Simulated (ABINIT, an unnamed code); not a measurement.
RbIO3 (R3m), treated twice.

```xyz
5
Lattice="3.1877 1.8404 2.6221 -3.1877 1.8404 2.6221 0.0000 -3.6809 2.6221" Properties=species:S:1:pos:R:3 pbc="T T T"
Rb    0.0000    0.0000    4.0562
I     0.0000    0.0000    0.0083
O    -1.8024    1.0406    1.7699
O     0.0000   -2.0812    1.7699
O     1.8024    1.0406    1.7699
```

The cell and positions are those that the Materials Project relaxed with its own functionals (PBE, PBE+U or r2SCAN), kept fixed. Spin-orbit coupling is left out unless a run names it.

The first (ABINIT, G0W0 on LDA, norm-conserving files, 2×2×2 mesh, 78 bands, screening to 114.3 eV, Godby-Needs plasmon pole) moved the gap on the mesh from 2.72 eV to 4.59 eV.

Q: What gap does the second give (ABINIT, one-shot COHSEX on LDA, norm-conserving files, 2×2×2 mesh, 78 bands, screening to 114.3 eV, static)?

5.41 eV, that is +0.82 eV from the first. The static limit lacks the factor Z and usually overshoots.

In the one-shot COHSEX run levels were corrected at 2 k points alone, so a gap called «on the mesh» is the least over those, and an edge elsewhere would be missed.

The 2×2×2 mesh is coarse for this cell, which bears on the long-range parts of exchange and screening.

Measured cost of this study's runs, whether or not they are used above (ABINIT, LDA, RbIO3, 5 atoms, cutoff 36 Ha), all on 4 MPI ranks of AMD EPYC 7571, shared host:

| run | k-mesh | bands | screening cutoff | frequencies | wall time |
| --- | --- | --- | --- | --- | --- |
| SCF | 4×4×4 | – | – | – | 62 s |
| states at fixed density | 2×2×2 | 182 | – | – | 5.1 min |
| screening | 2×2×2 | 78 | 4.2 Ha | plasmon pole | 35 s |
| G0W0 self-energy | 2×2×2 | 78 | 4.2 Ha | plasmon pole | 17 s |
| one-shot COHSEX self-energy | 2×2×2 | 78 | 4.2 Ha | – | 11 s |

Each time is that of one step. Some steps read the files of earlier runs, which need not all be listed here.

[Paths, hosts, dates, memory and timing lines, banners, echoed tables and standing remarks are left out of the program output.]

[Logs are printed without paths, hosts, clocks, repeated set-up lines and the standing remarks that a program may print on its own settings, such as how far it seeks lower states.]

[Runs of the session that timed out or met a known fault of the program may be left out.]

[Hosts, paths, dates, database ids (printed as entryN), source tags and the programs' standing remarks are cut or masked in the printed files.]

[G0W0 gaps are taken among the corrected bands and points alone; a level outside them can change the order at an edge.]

[Where the unnamed code stands beside ABINIT at settings called matched, ABINIT's density can come from a denser mesh and the files from another edition; pairs whose starting gaps differed by over 0.03 eV were left out, so agreement reads better than it is.]
